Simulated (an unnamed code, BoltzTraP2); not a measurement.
**Carriers in BN**

Aim: where do the bands of BN have their extrema, how heavy are electrons and holes, and what Seebeck coefficient follows?

Method: DFT LDA, scalar-relativistic, plane waves, PAW, in the unnamed code.

### Step 1. The structure

It takes space group Fmm2 (No. 42, orthorhombic). Conventional cell: a = 2.503 Å, b = 6.991 Å, c = 4.332 Å, α = 90.00°, β = 90.00°, γ = 90.00°. Nearest to B lie 3 N at 1.44 Å. N has 3 B at 1.44 Å nearest. Farther neighbours and most contacts between anions are not listed.

### Step 2. A first look on a coarse mesh

A cheap first run: it tells metal from semiconductor and sets the mesh and the occupations of what follows.

File input.yaml:

```yaml
crystal:
  lattice:
    - [0.0, 3.495316, 2.166091]
    - [1.251632, 0.0, 2.166091]
    - [1.251632, 3.495316, 0.0]
  atoms:
    - { symbol: B, position: [4.9e-05, 4.9e-05, 0.999951] }
    - { symbol: "N", position: [0.666651, 0.666651, 0.333349] }
kpoints:
  mp_grid: { grid: [8, 8, 8] }
hamiltonian:
  xc: lda
scf:
  occupations: { method: gaussian, width: 0.1 }
output:
  forces: true
  stress: true
  eigenvalues: true
```

The run is started by

```sh
$ dft run input.yaml --threads 2 --pin off --max-ram 5120MiB --backend cpu --events-out ev --progress --plain --runs-dir out
```

Numbers of over 12 decimals in the logs are rounded to 6 here.

Output:

```text
Engine: dft, aarch64-unknown-linux-gnu
Pseudopotentials: kind: paw
Pseudopotential: B, paw, valence charge 3, recommended cutoff 420 eV (normal), B.paw
Pseudopotential: N, paw, valence charge 5, recommended cutoff 420 eV (normal), N.paw
Functional definition: SPW92
  exchange = slater_x
  correlation = pw_c
Crystal: 2 atoms, lattice volume = 18.953 Å³
Basis set: ecut = 420 eV, 365 PW (Γ)
Bands: 8, of which v1, the nominal top of the filled ones, is band 4 counted from 1 (3 counted from 0)
Symmetry: 4 space group operations
Space group: Fmm2 (ITA 42), of the structure as read, at distance tolerance 2.7e-5 Å
k-points: 95 of 512 (time reversal used)
Non-local potential: B, projectors of the file, l = 0: 2, l = 1: 2, l = 2: 1
Non-local potential: N, projectors of the file, l = 0: 2, l = 1: 2, l = 2: 1
PAW form: soft (Blöchl's): semilocal exchange-correlation on the pseudo side does not see the compensation charge
PAW frozen core: B, regenerated for the run's functional, and the local potential with it (the file was generated under x = pbe(κ = 0.804, μ = 0.219515), c = pbe(β = 0.066725))
PAW frozen core: N, regenerated for the run's functional, and the local potential with it (the file was generated under x = pbe(κ = 0.804, μ = 0.219515), c = pbe(β = 0.066725))
PAW one-centre angular grid: B, 110 points (default); XC on 64 Gauss nodes
PAW one-centre angular grid: N, 110 points (default); XC on 64 Gauss nodes
Initial density: superposition of atomic densities (neutral atoms: chi_scale 0, normalization atom), corrected by the library's trained network
Initial wavefunctions: pseudopotential atomic-orbital guess
Functional: x = slater, c = lda
SCF iter   1: F=—  HF=-526.338268 eV  |F-HF|=—  |Δ(HF+E_count)|=         —  Δρ=8.99e-3  dr2=1.39e-2  ethr=1.77e-3  ⟨swp⟩=3.9  Hψ=4929  notcnv=0
preconditioner: auto → none  [insulator: Δε(μ)=3.509 eV  Ē_g=18.157 eV  σ=0.100 eV  W_gap=1.00  n_scr=2 (ndim 8)  ℏωp=24.1 eV  f_vac=0.044  D(μ)=0.00/eV (n_scr^D=0)  ε∞_Penn≈2.8]
SCF iter   2: F=—  HF=-526.335203 eV  |F-HF|=—  |Δ(HF+E_count)|=   3.07e-3  Δρ=4.30e-3  dr2=1.64e-3  ethr=1.73e-4  ⟨swp⟩=1.6  Hψ=1632  notcnv=0
SCF iter   3: F=—  HF=-526.334728 eV  |F-HF|=—  |Δ(HF+E_count)|=   4.75e-4  Δρ=1.60e-3  dr2=1.97e-4  ethr=2.05e-5  ⟨swp⟩=2.7  Hψ=1210  notcnv=0
SCF iter   4: F=—  HF=-526.334681 eV  |F-HF|=—  |Δ(HF+E_count)|=   4.69e-5  Δρ=2.27e-4  dr2=4.47e-6  ethr=2.47e-6  ⟨swp⟩=1.0  Hψ=760  notcnv=0
SCF iter   5: F=—  HF=-526.334681 eV  |F-HF|=—  |Δ(HF+E_count)|=   3.71e-7  Δρ=2.67e-5  dr2=6.38e-8  ethr=5.59e-8  ⟨swp⟩=1.9  Hψ=1053  notcnv=0
SCF iter   6: F=-526.334681 eV  HF=-526.334681 eV  |F-HF|=2.02e-9  |Δ(HF+E_count)|=   7.99e-9  Δρ=6.36e-6  dr2=3.09e-9  ethr=7.98e-10  ⟨swp⟩=2.3  Hψ=2869  notcnv=0
SCF 1 converged in 6 iterations: F = -526.334681 eV  dr2 = 3.09e-9
  greatest PAW one-centre occupation: 0.791 electrons in one spin orbital (limit 2), on the N atom at site 1 (counted from 0), in its partial waves of l = 0
SCF converged after 6 iterations
Free energy (F): -526.334681 eV
Harris-Foulkes:  -526.334681 eV  (|F-HF|=2.02e-9)
Internal energy: -526.334681 eV  (E = F + TS)
E sigma→0 (E₀):  -526.334681 eV
Fermi energy:    5.890705 eV
--- Per-component energies (eV) ---
  E_band       = -25.037647
  E_kinetic    = 182.818207
  E_local      = -374.367979  (includes V_loc(G=0)·N_el)
  E_nonlocal   = 59.853524
  E_hartree    = 122.227035
  E_xc         = -90.964921
  E_vxc        = -113.427341  (∫ρ·V_xc dr)
  E_paw        = -191.742761  (= ΣΔE_a)
  E_vpaw       = -24.367576  (= ΣTr[D̂ρ^β])
  E_aug_tail   = 0.000095  (compensation charges beyond the density's cutoff)
  E_ewald      = -234.283759
  E_core_change = 0.125878  (= ΣΔE_core)
  E_smearing   = -0.000000  (= −TS)
  E_closure    = -0.000000  (closes the sum)
  Σ components = -526.334681   (vs F -526.334681, Δ=0.00e0)
--- Forces (eV/Å), atoms counted from 1 ---
  atom   1  B      0.00000000     0.00000000     0.01023898
  atom   2  N      0.00000000    -0.00000000    -0.01023978
  max |Σ_I F_I| component: 8.01e-7 eV/Å
--- Stress (GPa, compression-positive) ---
       -5.787553       0.000000      -0.000000
        0.000000      -1.105237      -0.000000
       -0.000000      -0.000000      -5.745777
  P = ⅓ Tr σ = -4.2129 GPa (-42.129 kbar)
--- Band table (eV; the first three rows and the last of 95) ---
  k-point 0: bands = ["-13.6129", "-0.4645", "2.6162", "2.6240", "8.5660", "15.4626", "15.5244", "16.8304"]
  k-point 1: bands = ["-13.3024", "-0.1636", "1.4475", "2.0715", "9.2415", "15.3454", "15.8043", "16.7615"]
  k-point 2: bands = ["-12.4155", "-1.0968", "0.7434", "0.9933", "10.8243", "13.3926", "15.1347", "19.9143"]
  k-point 94: bands = ["-10.4404", "-4.9978", "-0.1861", "3.5269", "9.7057", "13.3843", "15.8540", "17.4709"]
```

It took 0.82 s on 2 threads of Arm Neoverse V2, shared host; peak memory 0.26 GiB.

A gap read on the k-mesh alone can miss the band edges.

This step gave:

```yaml
free_energy: -526.3347 eV
pressure: -4.213 GPa
energy_per_atom: -263.1673 eV
volume_per_atom: 9.476 Å³
vbm_k: -0.5, 0.375, -0.125
cbm_k: 0, -0.5, -0.5
gap_on_the_ground_state_mesh: 3.626 eV
direct_gap_on_the_ground_state_mesh: 4.670 eV
```

The cell starts stretched (-4.2 GPa), and the mesh shows a gap of 3.63 eV.

### Step 3. Relaxing the structure

Gaps and masses hang on the geometry, which is therefore relaxed at this level first.

input.yaml, the sections that differ from step 2:

```yaml
kpoints:
  mp_grid: { grid: [12, 12, 12] }
scf:
  occupations: { method: gaussian, width: 0.02 }
relax:
  adjacent_minimum: "off"
  f_tol: 0.005
  max_steps: 80
  cell: { stress_tol: 0.05 }
# crystal, hamiltonian, output: as in step 2
```

Output:

```text
[...]
Crystal: 2 atoms, lattice volume = 18.953 Å³
Basis set: ecut = 420 eV, 365 PW (Γ)
Bands: 8, of which v1, the nominal top of the filled ones, is band 4 counted from 1 (3 counted from 0)
Symmetry: 4 space group operations
[...]
k-points: 280 of 1728 (time reversal used)
[...]
SCF iter   1: F=—  HF=-526.338311 eV  |F-HF|=—  |Δ(HF+E_count)|=         —  Δρ=9.01e-3  dr2=1.39e-2  ethr=1.77e-3  ⟨swp⟩=4.8  Hψ=15100  notcnv=0
[...]
SCF iter   6: F=-526.334715 eV  HF=-526.334715 eV  |F-HF|=4.65e-9  |Δ(HF+E_count)|=   7.20e-9  Δρ=1.09e-5  dr2=7.61e-9  ethr=9.28e-10  ⟨swp⟩=2.0  Hψ=7930  notcnv=0
SCF 1 converged in 6 iterations: F = -526.334715 eV  dr2 = 7.61e-9
[...]
relax step   1: F+E_penalty+E_count = -526.33471485 eV  Δ(F+E_penalty+E_count) = +0.000e0 eV  max|allowed force component| = 1.024e-2 eV/Å  Δτ_max = 0.0000 Å  P = -4.215 GPa  Ω = 18.953 Å³  (6 SCF iters, dr2 threshold 1.00e-7 eV, accepted)
Crystal: 2 atoms, lattice volume = 18.447 Å³
Basis set: ecut = 420 eV, 349 PW (Γ)
[...]
iter 1 solved again at ethr=5.98e-5 eV; its pass at ethr=3.10e-3 eV (dr2=4.78e-3 eV) is discarded
[...]
SCF iter   5: F=-526.342448 eV  HF=-526.342448 eV  |F-HF|=7.25e-9  |Δ(HF+E_count)|=   4.11e-7  Δρ=9.32e-6  dr2=1.12e-8  ethr=2.50e-9  ⟨swp⟩=5.4  Hψ=11340  notcnv=0
SCF 2 converged in 5 iterations: F = -526.342448 eV  dr2 = 1.12e-8
[...]
relax step   2: F+E_penalty+E_count = -526.34244752 eV  Δ(F+E_penalty+E_count) = -7.733e-3 eV  max|allowed force component| = 8.432e-3 eV/Å  Δτ_max = 0.0001 Å  P = -1.604 GPa  Ω = 18.447 Å³  energy of the carried Pulay correction = +2.307e-3 eV  (5 SCF iters, dr2 threshold 2.00e-7 eV, accepted)
Crystal: 2 atoms, lattice volume = 17.908 Å³
Basis set: ecut = 420 eV, 333 PW (Γ)
[...]
SCF iter   5: F=-526.346510 eV  HF=-526.346510 eV  |F-HF|=7.23e-9  |Δ(HF+E_count)|=   5.53e-7  Δρ=1.03e-5  dr2=1.21e-8  ethr=2.50e-9  ⟨swp⟩=5.6  Hψ=11407  notcnv=0
SCF 3 converged in 5 iterations: F = -526.346510 eV  dr2 = 1.21e-8
[...]
relax step   3: F+E_penalty+E_count = -526.34650991 eV  Δ(F+E_penalty+E_count) = -4.062e-3 eV  max|allowed force component| = 4.585e-3 eV/Å  Δτ_max = 0.0001 Å  P = +0.229 GPa  Ω = 17.908 Å³  energy of the carried Pulay correction = +4.837e-3 eV  (5 SCF iters, dr2 threshold 2.00e-7 eV, accepted)
[... from here on, the SCF cycles and remarks between the steps are left out ...]
relax step   4: F+E_penalty+E_count = -526.34658403 eV  Δ(F+E_penalty+E_count) = -7.412e-5 eV  max|allowed force component| = 2.512e-3 eV/Å  Δτ_max = 0.0000 Å  P = +0.057 GPa  Ω = 17.896 Å³  energy of the carried Pulay correction = +4.894e-3 eV  (3 SCF iters, dr2 threshold 2.00e-7 eV, accepted)
relax step   5: F+E_penalty+E_count = -526.34660144 eV  Δ(F+E_penalty+E_count) = -1.741e-5 eV  max|allowed force component| = 4.604e-4 eV/Å  Δτ_max = 0.0000 Å  P = -0.003 GPa  Ω = 17.892 Å³  energy of the carried Pulay correction = +4.911e-3 eV  (3 SCF iters, dr2 threshold 2.36e-8 eV, accepted)
relax step   6: F+E_penalty+E_count = -526.34293975 eV  Δ(F+E_penalty+E_count) = +3.662e-3 eV  max|allowed force component| = 4.428e-4 eV/Å  Δτ_max = 0.0000 Å  P = -0.333 GPa  Ω = 17.892 Å³  stress off target by 4.33e-1 GPa  SCF on the basis re-selected at this cell (its energy is not comparable with the rows above)  (5 SCF iters)
relax step   7: F+E_penalty+E_count = -526.34442195 eV  Δ(F+E_penalty+E_count) = -1.482e-3 eV  max|allowed force component| = 1.017e-4 eV/Å  Δτ_max = 0.0000 Å  P = -0.022 GPa  Ω = 17.666 Å³  energy of the carried Pulay correction = +1.165e-3 eV  (5 SCF iters, dr2 threshold 2.00e-7 eV, accepted)
relax step   8: F+E_penalty+E_count = -526.34335902 eV  Δ(F+E_penalty+E_count) = +1.063e-3 eV  max|allowed force component| = 6.474e-5 eV/Å  Δτ_max = 0.0000 Å  P = -0.075 GPa  Ω = 17.666 Å³  stress off target by 1.43e-1 GPa  SCF on the basis re-selected at this cell (its energy is not comparable with the rows above)  (5 SCF iters)
relax step   9: F+E_penalty+E_count = -526.34370123 eV  Δ(F+E_penalty+E_count) = -3.422e-4 eV  max|allowed force component| = 3.281e-5 eV/Å  Δτ_max = 0.0000 Å  P = -0.011 GPa  Ω = 17.606 Å³  energy of the carried Pulay correction = +3.115e-4 eV  (4 SCF iters, dr2 threshold 5.10e-8 eV, accepted)
relax step  10: F+E_penalty+E_count = -526.34340299 eV  Δ(F+E_penalty+E_count) = +2.982e-4 eV  max|allowed force component| = 2.222e-5 eV/Å  Δτ_max = 0.0000 Å  P = -0.021 GPa  Ω = 17.606 Å³  stress off target by 5.63e-2 GPa  SCF on the basis re-selected at this cell (its energy is not comparable with the rows above)  (5 SCF iters)
relax step  11: F+E_penalty+E_count = -526.34355445 eV  Δ(F+E_penalty+E_count) = -1.515e-4 eV  max|allowed force component| = 1.307e-4 eV/Å  Δτ_max = 0.0000 Å  P = -0.000 GPa  Ω = 17.578 Å³  energy of the carried Pulay correction = +1.466e-4 eV  (4 SCF iters, dr2 threshold 7.93e-9 eV, accepted)
[...]
SCF iter   4: F=-526.343402 eV  HF=-526.343402 eV  |F-HF|=2.27e-12  |Δ(HF+E_count)|=  2.03e-10  Δρ=3.62e-7  dr2=7.31e-12  ethr=1.00e-12  ⟨swp⟩=4.0  Hψ=9824  notcnv=0
SCF 12 converged in 4 iterations: F = -526.343402 eV  dr2 = 7.31e-12
relax step  12: F+E_penalty+E_count = -526.34340234 eV  Δ(F+E_penalty+E_count) = +1.521e-4 eV  max|allowed force component| = 9.322e-5 eV/Å  Δτ_max = 0.0000 Å  P = -0.004 GPa  Ω = 17.578 Å³  stress off target by 1.33e-2 GPa  SCF on the basis re-selected at this cell (its energy is not comparable with the rows above)  (4 SCF iters)
[...]
SCF converged after 4 iterations
Free energy (F): -526.343402 eV
[...]
Internal energy: -526.343402 eV  (E = F + TS)
E sigma→0 (E₀):  -526.343402 eV
Fermi energy:    6.557637 eV
[...]
--- Forces (eV/Å), atoms counted from 1 ---
  atom   1  B      0.00000000     0.00000000    -0.00009319
  atom   2  N      0.00000000     0.00000000     0.00009325
  max |Σ_I F_I| component: 6.17e-8 eV/Å
--- Stress (GPa, compression-positive) ---
        0.001612       0.000000       0.000000
        0.000000      -0.013338       0.000000
        0.000000       0.000000       0.001031
  P = ⅓ Tr σ = -0.0036 GPa (-0.036 kbar)
--- Band table (eV; the first three rows and the last of 280) ---
[...]
--- Relaxed structure (8 steps of the walk, 8 accepted, 4 SCFs on fresh bases) ---
  F+E_penalty+E_count = -526.34340234 eV   max|allowed force component| = 9.322e-5 eV/Å   (the final SCF, on the basis selected at the relaxed cell)
  cell:  # Å, volume = 17.5784 Å³
    - [0, 3.278143, 2.153315]
    - [1.245125, -8.180183721657502e-18, 2.153315]
    - [1.245125, 3.278143, -1.3199965765634502e-17]
  atoms:
    - { symbol: B, position: [0.000125787, 0.000125787, 0.999874] }
    - { symbol: N, position: [0.666574, 0.666574, 0.333426] }
```

The job ended after 32 s (2 threads; peak memory 0.35 GiB; 62 s of CPU time).

The steps of the relaxation:

```
step  energy less that of the first step (eV)  largest force component (eV/Å)  pressure (GPa)  volume (Å³)
   1                                   0.0000                          0.0102           -4.21        18.95
   2                                  -0.0077                          0.0084           -1.60        18.45
   3                                  -0.0118                          0.0046            0.23        17.91
   4                                  -0.0119                          0.0025            0.06        17.90
   5                                  -0.0119                          0.0005            0.00        17.89
  6*                                  -0.0082                          0.0004           -0.33        17.89
   7                                  -0.0097                          0.0001           -0.02        17.67
  8*                                  -0.0086                          0.0001           -0.07        17.67
   9                                  -0.0090                          0.0000           -0.01        17.61
 10*                                  -0.0087                          0.0000           -0.02        17.61
  11                                  -0.0088                          0.0001            0.00        17.58
 12*                                  -0.0087                          0.0001            0.00        17.58
```

Relaxation steps marked * repeat the geometry before them on a plane-wave basis chosen anew for their cell, so energy and pressure can jump there.

Forces are held to the 4 operations that the run works with; a distortion that breaks them can't arise in this run.

```
conventional cell, symmetrised  before  after  change
                         a (Å)   2.503  2.490  -0.5 %
                         b (Å)   6.991  6.556  -6.2 %
                         c (Å)   4.332  4.307  -0.6 %
              volume (Å³/atom)    9.48   8.79  -7.3 %
```

Final coordinates:

```cif
data_structure
_symmetry_space_group_name_H-M 'P 1'
_symmetry_Int_Tables_number 1
_cell_length_a 3.9221
_cell_length_b 2.4874
_cell_length_c 3.5066
_cell_angle_alpha 79.762
_cell_angle_beta 38.616
_cell_angle_gamma 61.622
_cell_volume 17.58
loop_
_atom_site_label
_atom_site_type_symbol
_atom_site_fract_x
_atom_site_fract_y
_atom_site_fract_z
_atom_site_occupancy
B1 B 0.00013 0.00013 0.99987 1
N2 N 0.66657 0.66657 0.33343 1
```

Numbers from this step:

```yaml
free_energy: -526.3434 eV
pressure: -0.003565 GPa
energy_per_atom: -263.1717 eV
volume_per_atom: 8.789 Å³
vbm_k: 0.4167, 0.3333, -0.1667
gap_on_the_ground_state_mesh: 3.399 eV
direct_gap_on_the_ground_state_mesh: 4.444 eV
```

The relaxation ends with a largest force component of 9.3e-5 eV/Å and a pressure of 0.00 GPa.

### Step 4. Tighter thresholds

The runs that follow take small differences, which need a base closer to rest than an ordinary relaxation gives.

input.yaml, the sections that differ from step 3:

```yaml
crystal:
  lattice:
    - [0.0, 3.2781428187, 2.1533148447]
    - [1.2451249236, 0.0, 2.1533148447]
    - [1.2451249236, 3.2781428187, 0.0]
  atoms:
    - { symbol: B, position: [0.000125787, 0.000125787, 0.999874213] }
    - { symbol: "N", position: [0.666574213, 0.666574213, 0.333425787] }
scf:
  occupations: { method: fixed }
relax:
  adjacent_minimum: "off"
  f_tol: 0.001
  max_steps: 60
  cell: { stress_tol: 0.01 }
# kpoints, hamiltonian, output: as in step 3
```

Output:

```text
[...]
Crystal: 2 atoms, lattice volume = 17.578 Å³
Basis set: ecut = 420 eV, 333 PW (Γ)
Bands: 8, of which v1, the nominal top of the filled ones, is band 4 counted from 1 (3 counted from 0)
Symmetry: 4 space group operations
[...]
k-points: 280 of 1728 (time reversal used)
[...]
P = ⅓ Tr σ = -0.0020 GPa (-0.020 kbar)
--- Band table (eV; the first three rows and the last of 280) ---
[...]
--- Relaxed structure (2 steps of the walk, 2 accepted, 1 SCFs on fresh bases) ---
[...]
cell:  # Å, volume = 17.5746 Å³
    - [0, 3.277435, 2.153315]
    - [1.245125, 0, 2.153315]
    - [1.245125, 3.277435, 0]
  atoms:
    - { symbol: B, position: [0.000125693, 0.000125693, 0.999874] }
    - { symbol: N, position: [0.666574, 0.666574, 0.333426] }
[key lines of the parts left out:]
SCF converged after 4 iterations
Free energy (F): -526.343396 eV
Fermi energy:    4.860996 eV
```

The job ended after 7.5 s (2 threads; peak memory 0.34 GiB; 15 s of CPU time).

Little changed from the start: no atom moved by 0.005 Å and no cell edge by 0.1 %.

Numbers from this step:

- pressure: -0.001999 GPa
- volume per atom: 8.787 Å³
- gap on the ground-state mesh: 3.397 eV

(Continued in part 2 of 4.)

[Launcher and loader lines and one remark on files are left out of these logs.]

[Logs are printed without paths, hosts, clocks, repeated set-up lines and the standing remarks that a program may print on its own settings, such as how far it seeks lower states.]

[Hosts, paths, dates, database ids (printed as entryN), source tags and the programs' standing remarks are cut or masked in the printed files.]
